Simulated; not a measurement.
# The valence band of EuO as photoemission sees it, part 3 of 3

What would valence photoemission of EuO look like, and what sets its shape?

unnamed code; DFT, PBE, plane-wave PAW, default files, scalar-relativistic (the session's first sound run).

So far, pressure (GPa): step 2 (self-consistent run, DOS and bands, PBE) -4.10; step 3 (with spin–orbit coupling, PBE spin-orbit) -4.57; step 4 (with a Hubbard U, PBE+U) 1.71.

## 5. With LDA

This step: DFT, LDA, plane-wave PAW, default files, scalar-relativistic (unnamed code).

The run is repeated with LDA on the same cell, to see how much the levels hang on the functional.

The input, input.yaml:

```yaml
crystal:
  lattice:
    - [0.0, 2.57195, 2.57195]
    - [2.57195, 0.0, 2.57195]
    - [2.57195, 2.57195, 0.0]
  atoms:
    - { symbol: Eu, position: [0.0, 0.0, 0.0], spin: 7.0 }
    - { symbol: O, position: [0.5, 0.5, 0.5] }
magnetization:
  spin_polarized: true
kpoints:
  mp_grid: { grid: [10, 10, 10] }
  band_path:
    path:
      - [[0.0, 0.0, 0.0], [0.5, 0.0, 0.5], [0.625, 0.25, 0.625]]
      - [[0.375, 0.375, 0.75], [0.0, 0.0, 0.0], [0.5, 0.5, 0.5], [0.5, 0.25, 0.75], [0.5, 0.0, 0.5]]
    npoints: 15
scf:
  occupations: { method: fermi_dirac, width: 0.02 }
  n_extra_bands: 8
hamiltonian:
  xc: lda
  pseudopotentials: { kind: paw }
output:
  forces: true
  stress: true
  dos:
    projected: true
    de: 0.05
    e_range: [-36, 12]
    nscf_kmesh: { grid: [16, 16, 16] }
  fatbands: true
```

Launch:

```
> dft run input.yaml --threads 2 --pin off --max-ram 4096MiB --backend cpu --events-out ev --progress --plain --runs-dir out
```

Numbers of over 12 decimals in the logs are rounded to 6 here.

The program printed:

```text
[...]
Crystal: 2 atoms, lattice volume = 34.027 Å³
Basis set: ecut = 420 eV, 645 PW (Γ)
Bands: 20, of which v1, the nominal top of the filled ones, is band 12 counted from 1 (11 counted from 0)
Symmetry: 48 space group operations
[...]
k-points: 47 of 1000
[...]
Starting moments: Σ|m| = 7 μB on 1 of 2 sites
[...]
SCF iter   1: F=—  HF=-9124.837199 eV  |F-HF|=—  |Δ(HF+E_count)|=         —  Δρ=6.08e-2 (↑6.05e-2 ↓6.08e-2)  dr2=4.99e0  dr2_m=2.45e-1  M=6.799 μB ∫|m|=6.868 μB  β_m=0.30  ethr=3.10e-3  ⟨swp⟩=5.9  Hψ=7797  notcnv=0
[...]
SCF iter  12: F=-9124.211947 eV  HF=-9124.211947 eV  |F-HF|=5.42e-10  |Δ(HF+E_count)|=   3.12e-8  Δρ=2.34e-6 (↑2.34e-6 ↓1.23e-6)  dr2=1.70e-9  dr2_m=5.33e-10  M=6.933 μB ∫|m|=7.097 μB  ethr=1.27e-10  ⟨swp⟩=7.9  Hψ=8320  notcnv=0
SCF 1 converged in 12 iterations: F = -9124.211947 eV  dr2 = 1.70e-9
[...]
SCF converged after 12 iterations
Magnetization: 6.9333 μB (14.9667 up, 8.0333 down)
Absolute magnetization: 7.0972 μB (∫|ρ↑−ρ↓|, with the PAW one-centre terms)
[...]
Per-site moments (μB) at R_I (Å): [(6.593699, 1.060929), (-0.063685, 1.060929)]
Free energy (F): -9124.211947 eV
[...]
Internal energy: -9124.210079 eV  (E = F + TS)
E sigma→0 (E₀):  -9124.211013 eV
Entropy (-TS):   -0.001868 eV (-0.934 meV/atom)
Fermi energy:    13.630213 eV
[...]
--- Stress (GPa, compression-positive) ---
      -12.976812       0.000000      -0.000000
        0.000000     -12.976812       0.000000
        0.000000       0.000000     -12.976812
  P = ⅓ Tr σ = -12.9768 GPa (-129.768 kbar)
--- Band table (eV; the first three rows and the last of 94) ---
  k-point 0 ↑: bands = [... 8 lower, 13.0086, 13.3307, 13.4213, 13.4213, 13.4213, 13.7067, 13.7067, 13.7067, ... 4 higher]
  k-point 1 ↑: bands = [... 8 lower, 12.9976, 13.3811, 13.3811, 13.4221, 13.5453, 13.6417, 13.6417, 13.9220, ... 4 higher]
  k-point 2 ↑: bands = [... 8 lower, 12.9883, 13.3011, 13.3011, 13.4242, 13.4678, 13.5241, 13.5241, 15.0503, ... 4 higher]
  k-point 46 ↓: bands = [... 8 lower, 14.9783, 16.4977, 17.6226, 17.6669, 17.7477, 17.8432, 17.8709, 18.1497, ... 4 higher]
```

Elapsed: 14 s, on 2 threads of Arm Neoverse N1, shared host; peak memory 0.36 GiB.

Numbers from this step:

```yaml
free_energy: -9124.2119 eV
energy_at_zero_smearing: -9124.2110 eV
smearing_term_ts: 0.001868 eV
fermi_energy: 13.63 eV
magnetization: 6.933 μB
absolute_magnetization: 7.097 μB
site_moments: 6.594, -0.06369 μB
pressure: -12.98 GPa
share_of_occupied_states_in_no_projected_shell: 0.0015 of the occupied states in the window
dos_at_the_fermi_level: 1.385 states/eV/cell
```

Electronic bands along the path, in eV, zero at the Fermi level; # counts the bands kept:

| point | up #8 | up #9 | up #10 | up #11 | down #4 | down #5 | down #6 | down #7 |
| --- | --- | --- | --- | --- | --- | --- | --- | --- |
| Γ | -0.21 | 0.08 | 0.08 | 0.08 | 0.41 | 2.60 | 2.60 | 2.60 |
| 0.53 of the way | -0.29 | -0.02 | -0.02 | 0.18 | 0.48 | 2.57 | 3.90 | 3.90 |
| X | -0.34 | -0.27 | -0.02 | -0.02 | -0.44 | 3.87 | 3.97 | 4.09 |
| 0.47 of the way | -0.33 | -0.27 | -0.06 | 0.09 | -0.09 | 3.79 | 3.95 | 4.06 |
| U | -0.32 | -0.27 | -0.15 | 0.78 | 1.01 | 3.45 | 3.89 | 4.01 |
| jump to K | -0.32 | -0.27 | -0.15 | 0.78 | 1.01 | 3.45 | 3.89 | 4.01 |
| 0.47 of the way | -0.23 | -0.21 | -0.18 | 1.81 | 1.90 | 3.09 | 3.38 | 3.88 |
| Γ | -0.21 | 0.08 | 0.08 | 0.08 | 0.41 | 2.60 | 2.60 | 2.60 |
| 0.47 of the way | -0.19 | -0.14 | -0.14 | 1.80 | 2.04 | 2.52 | 3.31 | 3.31 |
| L | -0.26 | -0.25 | -0.20 | 2.31 | 2.90 | 3.40 | 3.85 | 3.85 |
| 0.53 of the way | -0.26 | -0.25 | -0.23 | 2.19 | 2.48 | 2.67 | 3.92 | 3.92 |
| W | -0.27 | -0.26 | -0.24 | 1.94 | 2.12 | 2.12 | 4.01 | 4.01 |
| 0.53 of the way | -0.32 | -0.27 | -0.12 | 0.28 | 0.24 | 3.65 | 3.96 | 4.07 |
| X | -0.34 | -0.27 | -0.02 | -0.02 | -0.44 | 3.87 | 3.97 | 4.09 |

Of the projections kept (Eu s, Eu d, Eu f, O s, O p, not projected), the largest for each band there; the rest of the weight can lie on other orbitals:

| point | up #8 | up #9 | up #10 | up #11 | down #4 | down #5 | down #6 | down #7 |
| --- | --- | --- | --- | --- | --- | --- | --- | --- |
| Γ | Eu f 1.00 | Eu f 0.87 | Eu f 0.87 | Eu f 0.87 | Eu s 0.73 | Eu d 0.99 | Eu d 0.99 | Eu d 0.99 |
| X | Eu f 1.00 | Eu f 1.00 | Eu f 0.91 | Eu f 0.91 | Eu d 1.00 | Eu f 0.95 | Eu f 1.00 | Eu f 0.99 |
| U | Eu f 1.00 | Eu f 1.00 | Eu f 0.96 | Eu d 0.59 | Eu d 0.82 | Eu f 0.64 | Eu f 0.96 | Eu f 0.98 |
| K | Eu f 1.00 | Eu f 1.00 | Eu f 0.96 | Eu d 0.59 | Eu d 0.82 | Eu f 0.64 | Eu f 0.96 | Eu f 0.98 |
| Γ | Eu f 1.00 | Eu f 0.87 | Eu f 0.87 | Eu f 0.87 | Eu s 0.73 | Eu d 0.99 | Eu d 0.99 | Eu d 0.99 |
| L | Eu f 1.00 | Eu f 0.99 | Eu f 1.00 | Eu d 0.56 | Eu d 0.59 | Eu f 0.83 | Eu f 0.99 | Eu f 0.99 |

Side by side:

| quantity | this run | base run | difference |
| --- | --- | --- | --- |
| DOS at the Fermi level (states/eV/cell) | 1.3849 | 1.0612 | 0.324 |

Of the bands kept, 4 cross the Fermi level on this path, both spins counted.

## 6. Another set of PAW files

This step: DFT, PBE, plane-wave PAW, JTH files, scalar-relativistic (unnamed code).

Other PAW files test how much hangs on the potentials.

Edit input.yaml of step 5 so:

```diff
@@ -21,4 +21,4 @@
 hamiltonian:
-  xc: lda
-  pseudopotentials: { kind: paw }
+  xc: pbe
+  pseudopotentials: { kind: paw, source: jth }
 output:
```

The program printed:

```text
Warning: <dir> the checks of this Eu dataset prove no rule for summing its radial tables, as where they were carried onto another mesh than they were made on, and Gregory's rule is taken, under which a leading mesh point left out moves its sums only by what lay on the interval it spanned. That does not make them correct, and they differ from Quantum ESPRESSO's on this file; a re-export a fraction of a mesh step off can move them. hamiltonian.pseudopotentials.radial_quadrature: simpson_from_first_knot sums it by `pw.x`'s rule; on a PAW file no value gives `pw.x`'s numbers. What more to know: hamiltonian.pseudopotentials.radial_quadrature, in the input reference
Warning: <dir> the checks of this O dataset prove no rule for summing its radial tables, as where they were carried onto another mesh than they were made on, and Gregory's rule is taken, under which a leading mesh point left out moves its sums only by what lay on the interval it spanned. That does not make them correct, and they differ from Quantum ESPRESSO's on this file; a re-export a fraction of a mesh step off can move them. hamiltonian.pseudopotentials.radial_quadrature: simpson_from_first_knot sums it by `pw.x`'s rule; on a PAW file no value gives `pw.x`'s numbers. What more to know: hamiltonian.pseudopotentials.radial_quadrature, in the input reference
[...]
Crystal: 2 atoms, lattice volume = 34.027 Å³
Basis set: ecut = 1380 eV, 3839 PW (Γ), exchange–correlation on 90×90×90 points (8 copies of the dense FFT grid, shifted against one another)
Bands: 20, of which v1, the nominal top of the filled ones, is band 12 counted from 1 (11 counted from 0)
Symmetry: 48 space group operations
[...]
k-points: 47 of 1000
[...]
Starting moments: Σ|m| = 7 μB on 1 of 2 sites
[...]
SCF iter   1: F=—  HF=-9312.252508 eV  |F-HF|=—  |Δ(HF+E_count)|=         —  Δρ=7.51e-2 (↑5.83e-2 ↓7.51e-2)  dr2=6.08e0  dr2_m=1.10e-1  M=6.747 μB ∫|m|=6.814 μB  β_m=0.30  ethr=3.10e-3  ⟨swp⟩=7.4  Hψ=10764  notcnv=0
[...]
SCF iter  14: F=-9312.481407 eV  HF=-9312.481407 eV  |F-HF|=3.57e-8  |Δ(HF+E_count)|=   4.52e-8  Δρ=6.49e-6 (↑6.49e-6 ↓1.16e-6)  dr2=2.02e-8  dr2_m=3.26e-9  M=6.943 μB ∫|m|=7.144 μB  ethr=7.09e-11  ⟨swp⟩=6.2  Hψ=7357  notcnv=0
SCF 1 converged in 14 iterations: F = -9312.481407 eV  dr2 = 2.02e-8
[...]
SCF converged after 14 iterations
Magnetization: 6.9433 μB (14.9716 up, 8.0284 down)
Absolute magnetization: 7.1442 μB (∫|ρ↑−ρ↓|, with the PAW one-centre terms)
[...]
Per-site moments (μB) at R_I (Å): [(6.546358, 1.060929), (-0.082738, 1.060929)]
Free energy (F): -9312.481407 eV
[...]
Internal energy: -9312.479345 eV  (E = F + TS)
E sigma→0 (E₀):  -9312.480376 eV
Entropy (-TS):   -0.002062 eV (-1.031 meV/atom)
Fermi energy:    14.764286 eV
[...]
--- Stress (GPa, compression-positive) ---
       -4.179456      -0.000000       0.000000
       -0.000000      -4.179456       0.000000
        0.000000      -0.000000      -4.179456
  P = ⅓ Tr σ = -4.1795 GPa (-41.795 kbar)
--- Band table (eV; the first three rows and the last of 94) ---
  k-point 0 ↑: bands = [... 8 lower, 14.1131, 14.2569, 14.5378, 14.5378, 14.5378, 14.8476, 14.8476, 14.8476, ... 4 higher]
  k-point 1 ↑: bands = [... 8 lower, 14.0969, 14.4939, 14.4939, 14.5386, 14.6172, 14.7792, 14.7792, 14.9205, ... 4 higher]
  k-point 2 ↑: bands = [... 8 lower, 14.0794, 14.4088, 14.4088, 14.5409, 14.5959, 14.6579, 14.6579, 16.0013, ... 4 higher]
  k-point 46 ↓: bands = [... 8 lower, 16.2052, 17.7370, 18.9424, 18.9886, 19.0705, 19.1724, 19.1918, 19.4822, ... 4 higher]
```

It took 66 s on 2 threads; peak memory 0.76 GiB.

Numbers from this step:

- free energy: -9312.4814 eV
- energy at zero smearing: -9312.4804 eV
- smearing term TS: 0.002062 eV
- Fermi energy: 14.76 eV
- magnetization: 6.943 μB
- absolute magnetization: 7.144 μB
- site moments: 6.546, -0.08274 μB
- pressure: -4.179 GPa
- share of occupied states in no projected shell: 0.0011 of the occupied states in the window
- DOS at the Fermi level: 1.330 states/eV/cell

The electronic bands at the labelled points (eV, zero at the Fermi level; # counts the bands kept):

| point | up #8 | up #9 | up #10 | up #11 | down #4 | down #5 | down #6 | down #7 |
| --- | --- | --- | --- | --- | --- | --- | --- | --- |
| Γ | -0.23 | 0.08 | 0.08 | 0.08 | 0.58 | 2.61 | 2.61 | 2.61 |
| 0.53 of the way | -0.31 | -0.02 | -0.02 | 0.09 | 0.58 | 2.70 | 4.04 | 4.04 |
| X | -0.36 | -0.27 | -0.03 | -0.03 | -0.33 | 4.04 | 4.15 | 4.23 |
| 0.47 of the way | -0.35 | -0.27 | -0.07 | 0.06 | 0.02 | 3.97 | 4.13 | 4.23 |
| U | -0.34 | -0.27 | -0.16 | 0.66 | 1.10 | 3.59 | 4.06 | 4.20 |
| jump to K | -0.34 | -0.27 | -0.16 | 0.66 | 1.10 | 3.59 | 4.06 | 4.20 |
| 0.47 of the way | -0.24 | -0.22 | -0.19 | 1.66 | 2.00 | 3.21 | 3.44 | 4.05 |
| Γ | -0.23 | 0.08 | 0.08 | 0.08 | 0.58 | 2.61 | 2.61 | 2.61 |
| 0.47 of the way | -0.20 | -0.14 | -0.14 | 1.64 | 2.12 | 2.69 | 3.35 | 3.35 |
| L | -0.26 | -0.25 | -0.22 | 2.11 | 2.94 | 3.57 | 4.02 | 4.02 |
| 0.53 of the way | -0.26 | -0.25 | -0.25 | 2.00 | 2.56 | 2.78 | 4.09 | 4.09 |
| W | -0.27 | -0.27 | -0.26 | 1.78 | 2.21 | 2.21 | 4.20 | 4.20 |
| 0.53 of the way | -0.34 | -0.27 | -0.12 | 0.23 | 0.34 | 3.80 | 4.15 | 4.25 |
| X | -0.36 | -0.27 | -0.03 | -0.03 | -0.33 | 4.04 | 4.15 | 4.23 |

Of the projections kept (Eu s, Eu d, Eu f, O s, O p, not projected), the largest for each band there; the rest of the weight can lie on other orbitals:

| point | up #8 | up #9 | up #10 | up #11 | down #4 | down #5 | down #6 | down #7 |
| --- | --- | --- | --- | --- | --- | --- | --- | --- |
| Γ | Eu f 1.00 | Eu f 0.83 | Eu f 0.83 | Eu f 0.83 | Eu s 0.74 | Eu d 1.00 | Eu d 1.00 | Eu d 1.00 |
| X | Eu f 1.00 | Eu f 1.00 | Eu f 0.89 | Eu f 0.89 | Eu d 1.00 | Eu f 0.95 | Eu f 1.00 | Eu d 0.70 |
| U | Eu f 0.99 | Eu f 1.00 | Eu f 0.95 | Eu d 0.54 | Eu d 0.83 | Eu f 0.64 | Eu f 0.96 | Eu f 0.97 |
| K | Eu f 0.99 | Eu f 1.00 | Eu f 0.95 | Eu d 0.54 | Eu d 0.83 | Eu f 0.64 | Eu f 0.96 | Eu f 0.97 |
| Γ | Eu f 1.00 | Eu f 0.83 | Eu f 0.83 | Eu f 0.83 | Eu s 0.74 | Eu d 1.00 | Eu d 1.00 | Eu d 1.00 |
| L | Eu f 1.00 | Eu f 0.98 | Eu f 1.00 | Eu d 0.57 | Eu d 0.62 | Eu f 0.84 | Eu f 0.99 | Eu f 0.99 |

Simulated valence spectra by photon energy, shown to 13 eV, since a deeper line would dwarf them at some energies; the 100 % can be that line's tail at the edge; this run's widths, added to any smearing of the DOS itself: Gaussian 0.35 eV, Lorentzian 0.1 eV. Intensity against binding energy, zero at the Fermi level; values in % of the maximum within 13 eV:

| binding energy (eV) | 21.2 eV | 150 eV | 250 eV | 1486.7 eV | 8047.8 eV |
| --- | --- | --- | --- | --- | --- |
| -1.0 | 0.238 | 0.601 | 0.599 | 0.602 | 0.660 |
| -0.5 | 0.604 | 1.79 | 1.79 | 1.79 | 1.88 |
| 0.0 | 10.1 | 34.4 | 34.3 | 34.4 | 34.9 |
| 0.5 | 18.9 | 76.1 | 76.2 | 76.3 | 77.4 |
| 1.0 | 6.26 | 6.29 | 6.30 | 6.70 | 9.39 |
| 1.5 | 1.30 | 0.947 | 0.945 | 1.02 | 1.57 |
| 2.0 | 0.512 | 0.418 | 0.410 | 0.418 | 0.543 |
| 2.5 | 0.647 | 0.262 | 0.248 | 0.253 | 0.376 |
| 3.0 | 1.16 | 0.217 | 0.190 | 0.192 | 0.355 |
| 3.5 | 4.34 | 0.390 | 0.281 | 0.267 | 0.624 |
| 4.0 | 69.4 | 4.79 | 3.03 | 2.72 | 7.09 |
| 4.5 | 94.3 | 5.55 | 3.31 | 3.42 | 12.6 |
| 5.0 | 58.7 | 3.22 | 1.89 | 2.18 | 10.5 |
| 5.5 | 29.9 | 1.57 | 0.935 | 1.27 | 7.51 |
| 6.0 | 6.19 | 0.315 | 0.196 | 0.302 | 1.85 |
| 6.5 | 0.933 | 0.0762 | 0.0561 | 0.0680 | 0.321 |
| 7.0 | 0.464 | 0.0488 | 0.0385 | 0.0455 | 0.216 |
| 7.5 | 0.296 | 0.0369 | 0.0302 | 0.0364 | 0.190 |
| 8.0 | 0.209 | 0.0296 | 0.0249 | 0.0311 | 0.182 |
| 8.5 | 0.156 | 0.0248 | 0.0212 | 0.0276 | 0.184 |
| 9.0 | 0.121 | 0.0213 | 0.0185 | 0.0253 | 0.191 |
| 9.5 | 0.0971 | 0.0186 | 0.0164 | 0.0238 | 0.203 |
| 10.0 | 0.0797 | 0.0166 | 0.0147 | 0.0229 | 0.220 |
| 10.5 | 0.0666 | 0.0150 | 0.0134 | 0.0226 | 0.241 |
| 11.0 | 0.0566 | 0.0137 | 0.0124 | 0.0227 | 0.269 |
| 11.5 | - | 0.0128 | 0.0116 | 0.0234 | 0.304 |
| 12.0 | - | 0.0121 | 0.0110 | 0.0247 | 0.348 |
| 12.5 | - | 0.0117 | 0.0106 | 0.0267 | 0.405 |

Spectra as before, but with a recipe of its own (widths, and in some runs the light), which changes peak heights and what is resolved: Gaussian 0.35 eV, Lorentzian 0.1 eV plus 0 times the binding energy, unpolarised light, analyser at 45°, Fermi edge at 300 K; some photon energies differ too.

The two runs compared:

| quantity | this run | base run | difference |
| --- | --- | --- | --- |
| DOS at the Fermi level (states/eV/cell) | 1.3297 | 1.0612 | 0.269 |

## 7. Other settings: hamiltonian.hubbard

This step: DFT, PBE, plane-wave PAW, default files, scalar-relativistic; changed: hamiltonian.hubbard = {"sites": [{"species": "Eu", "l": "f", "u_eff": 5.0}], "double_counting": "fll"} (unnamed code).

Some settings are changed to see whether the read-outs move.

input.yaml, the sections that differ from step 6:

```yaml
kpoints:
  mp_grid: { grid: [10, 10, 10] }
hamiltonian:
  xc: pbe
  pseudopotentials: { kind: paw }
  hubbard: { sites: [{ species: Eu, l: f, u_eff: 5.0 }], double_counting: fll }
output:
  forces: true
  stress: true
  dos:
    projected: true
    de: 0.05
    e_range: [-36, 12]
    nscf_kmesh: { grid: [16, 16, 16] }
# crystal, magnetization, scf: as in step 6
```

The program printed:

```text
[...]
Crystal: 2 atoms, lattice volume = 34.027 Å³
Basis set: ecut = 420 eV, 645 PW (Γ), exchange–correlation on 50×50×50 points (8 copies of the dense FFT grid, shifted against one another)
Bands: 22, of which v1, the nominal top of the filled ones, is band 12 counted from 1 (11 counted from 0)
Symmetry: 48 space group operations
[...]
k-points: 47 of 1000
[...]
SCF iter   1: F=—  HF=-9336.351090 eV  |F-HF|=—  |Δ(HF+E_count)|=         —  Δρ=7.49e-2 (↑7.49e-2 ↓7.13e-2)  dr2=6.17e0  dr2_m=4.05e-1  M=6.960 μB ∫|m|=7.014 μB  β_m=0.30  ethr=3.10e-3  ⟨swp⟩=6.0  Hψ=8825  notcnv=0
[...]
SCF iter   8: F=—  HF=-9336.595582 eV  |F-HF|=—  |Δ(HF+E_count)|=   4.71e-4  Δρ=3.39e-4 (↑3.39e-4 ↓3.15e-5)  dr2=3.41e-5  dr2_m=9.43e-6  M=7.000 μB ∫|m|=7.197 μB  β_m=0.93  ethr=1.21e-6  ⟨swp⟩=2.0  Hψ=3914  notcnv=0
Bands: 20, of which v1, the nominal top of the filled ones, is band 12 counted from 1 (11 counted from 0)
[...]
SCF iter   7: F=-9336.595658 eV  HF=-9336.595658 eV  |F-HF|=2.15e-9  |Δ(HF+E_count)|=   1.68e-7  Δρ=3.55e-6 (↑3.55e-6 ↓2.29e-6)  dr2=5.99e-9  dr2_m=1.39e-9  M=7.000 μB ∫|m|=7.198 μB  ethr=4.35e-10  ⟨swp⟩=3.6  Hψ=6927  notcnv=0
SCF 1 converged in 7 iterations: F = -9336.595658 eV  dr2 = 5.99e-9
[...]
SCF converged after 15 iterations (8 of them in the search for the orbital order of the open f shells)
Magnetization: 7.0000 μB (15.0000 up, 8.0000 down)
Absolute magnetization: 7.1984 μB (∫|ρ↑−ρ↓|, with the PAW one-centre terms)
[...]
Per-site moments (μB) at R_I (Å): [(6.742373, 1.060929), (-0.085709, 1.060929)]
Free energy (F): -9336.595658 eV
[...]
Internal energy: -9336.595539 eV  (E = F + TS)
E sigma→0 (E₀):  -9336.595598 eV
Entropy (-TS):   -0.000119 eV (-0.060 meV/atom)
Fermi energy:    12.953978 eV
[...]
--- Stress (GPa, compression-positive) ---
        1.011775      -0.000000      -0.000000
       -0.000000       1.011775       0.000000
       -0.000000      -0.000000       1.011775
  P = ⅓ Tr σ = 1.0118 GPa (10.118 kbar)
--- Band table (eV; the first three rows and the last of 94) ---
  k-point 0 ↑: bands = [... 8 lower, 11.8432, 12.3036, 12.3036, 12.3036, 12.9558, 12.9558, 12.9558, 13.8734, ... 4 higher]
  k-point 1 ↑: bands = [... 8 lower, 11.8549, 12.2688, 12.2688, 12.3045, 12.7863, 12.8463, 12.8463, 14.4142, ... 4 higher]
  k-point 2 ↑: bands = [... 8 lower, 11.8899, 12.1899, 12.1899, 12.3070, 12.5530, 12.6215, 12.6215, 15.5911, ... 4 higher]
  k-point 46 ↓: bands = [... 8 lower, 15.7765, 17.6248, 19.4467, 21.5906, 21.5950, 21.6569, 21.9145, 21.9491, ... 4 higher]
Occupation matrices written to <dir>
```

Wall time 19 s (2 threads); peak memory 0.41 GiB; 35 s of CPU time.

This step gave:

- free energy: -9336.5957 eV
- energy at zero smearing: -9336.5956 eV
- Fermi energy: 12.95 eV
- magnetization: 7.000 μB
- absolute magnetization: 7.198 μB
- site moments: 6.742, -0.08571 μB
- pressure: 1.012 GPa
- share of occupied states in no projected shell: 0.0013 of the occupied states in the window
- DOS at the Fermi level: 0.0284 states/eV/cell

Side by side:

| quantity | this run | base run | difference |
| --- | --- | --- | --- |
| DOS at the Fermi level (states/eV/cell) | 0.0284 | 1.0612 | -1.03 |

## 8. Summary of results

* least gap on the mesh and the path: under 0.05 eV or none
* strongest listed peak within 13 eV of the zero, at 1486.7 eV: 0.3 eV binding, mostly Eu 4f
* strongest listed peak within 13 eV of the zero, at 21.2 eV: 4.2 eV binding, mostly O 2p
* Eu 4f centre of the filled part: -0.47 eV (6.8 states an atom)
* PBE (15 s on 2 threads): no clear gap, highest Al Kα peak within 13 eV at 0.3 eV (Eu 4f)
* spin–orbit (2.8 min on 2 threads): no clear gap, highest Al Kα peak within 13 eV at 0.3 eV (Eu 4f)
* +U (22 s on 2 threads): gap 0.29 eV, highest Al Kα peak within 13 eV at 1.0 eV (Eu 4f)
* LDA (14 s on 2 threads): no clear gap, highest Al Kα peak within 13 eV at 0.3 eV (Eu 4f)
* another set of paw files (66 s on 2 threads): no clear gap, highest Al Kα peak within 13 eV at 0.3 eV (Eu 4f)
* other settings (19 s on 2 threads): no clear gap, highest Al Kα peak within 13 eV at 0.8 eV (Eu 4f)

What this shows: EuO is without a gap at the base level, and its valence spectrum changes with photon energy as the shells' cross sections do. At 21.2 eV the valence spectrum has its highest listed peaks within 10.8 eV at 0.3 eV (Eu 4f) and 4.2 eV (O 2p). At 1486.7 eV the valence spectrum has its highest listed peak within 13 eV at 0.3 eV (Eu 4f). The shell named is the one with most of the intensity, cross sections included, not always the one with most states there. At 21.2 eV the area is led by O 2p (74 %), at 8047.8 eV by Eu 5p (90 %), a shell that the model's window at 21.2 eV leaves out. These are Kohn–Sham levels; self-energy shifts and satellites are missing. Each run has its own recipe for the spectra (widths, photon energies, in some runs the light), so peak heights and places can differ between runs for that reason too. The state is magnetic, reached from one typed start; no other magnetic start was tried. Band theory can't give the multiplets or the screened and unscreened peaks that open f shells show in photoemission, so the f part is a rough guide.

[Logs are printed without paths, hosts, clocks, repeated set-up lines and the standing remarks that a program may print on its own settings, such as how far it seeks lower states.]

[Hosts, paths, dates, database ids (printed as entryN), source tags and the programs' standing remarks are cut or masked in the printed files.]

[Maps of the electrostatic potential energy from the unnamed code leave out the sawtooth potential of an applied field or a dipole correction, so their vacuum need not be flat; work functions include it.]

[Peak lists hold at most the 14 tallest peaks of each spectrum; further lines can be left out.]
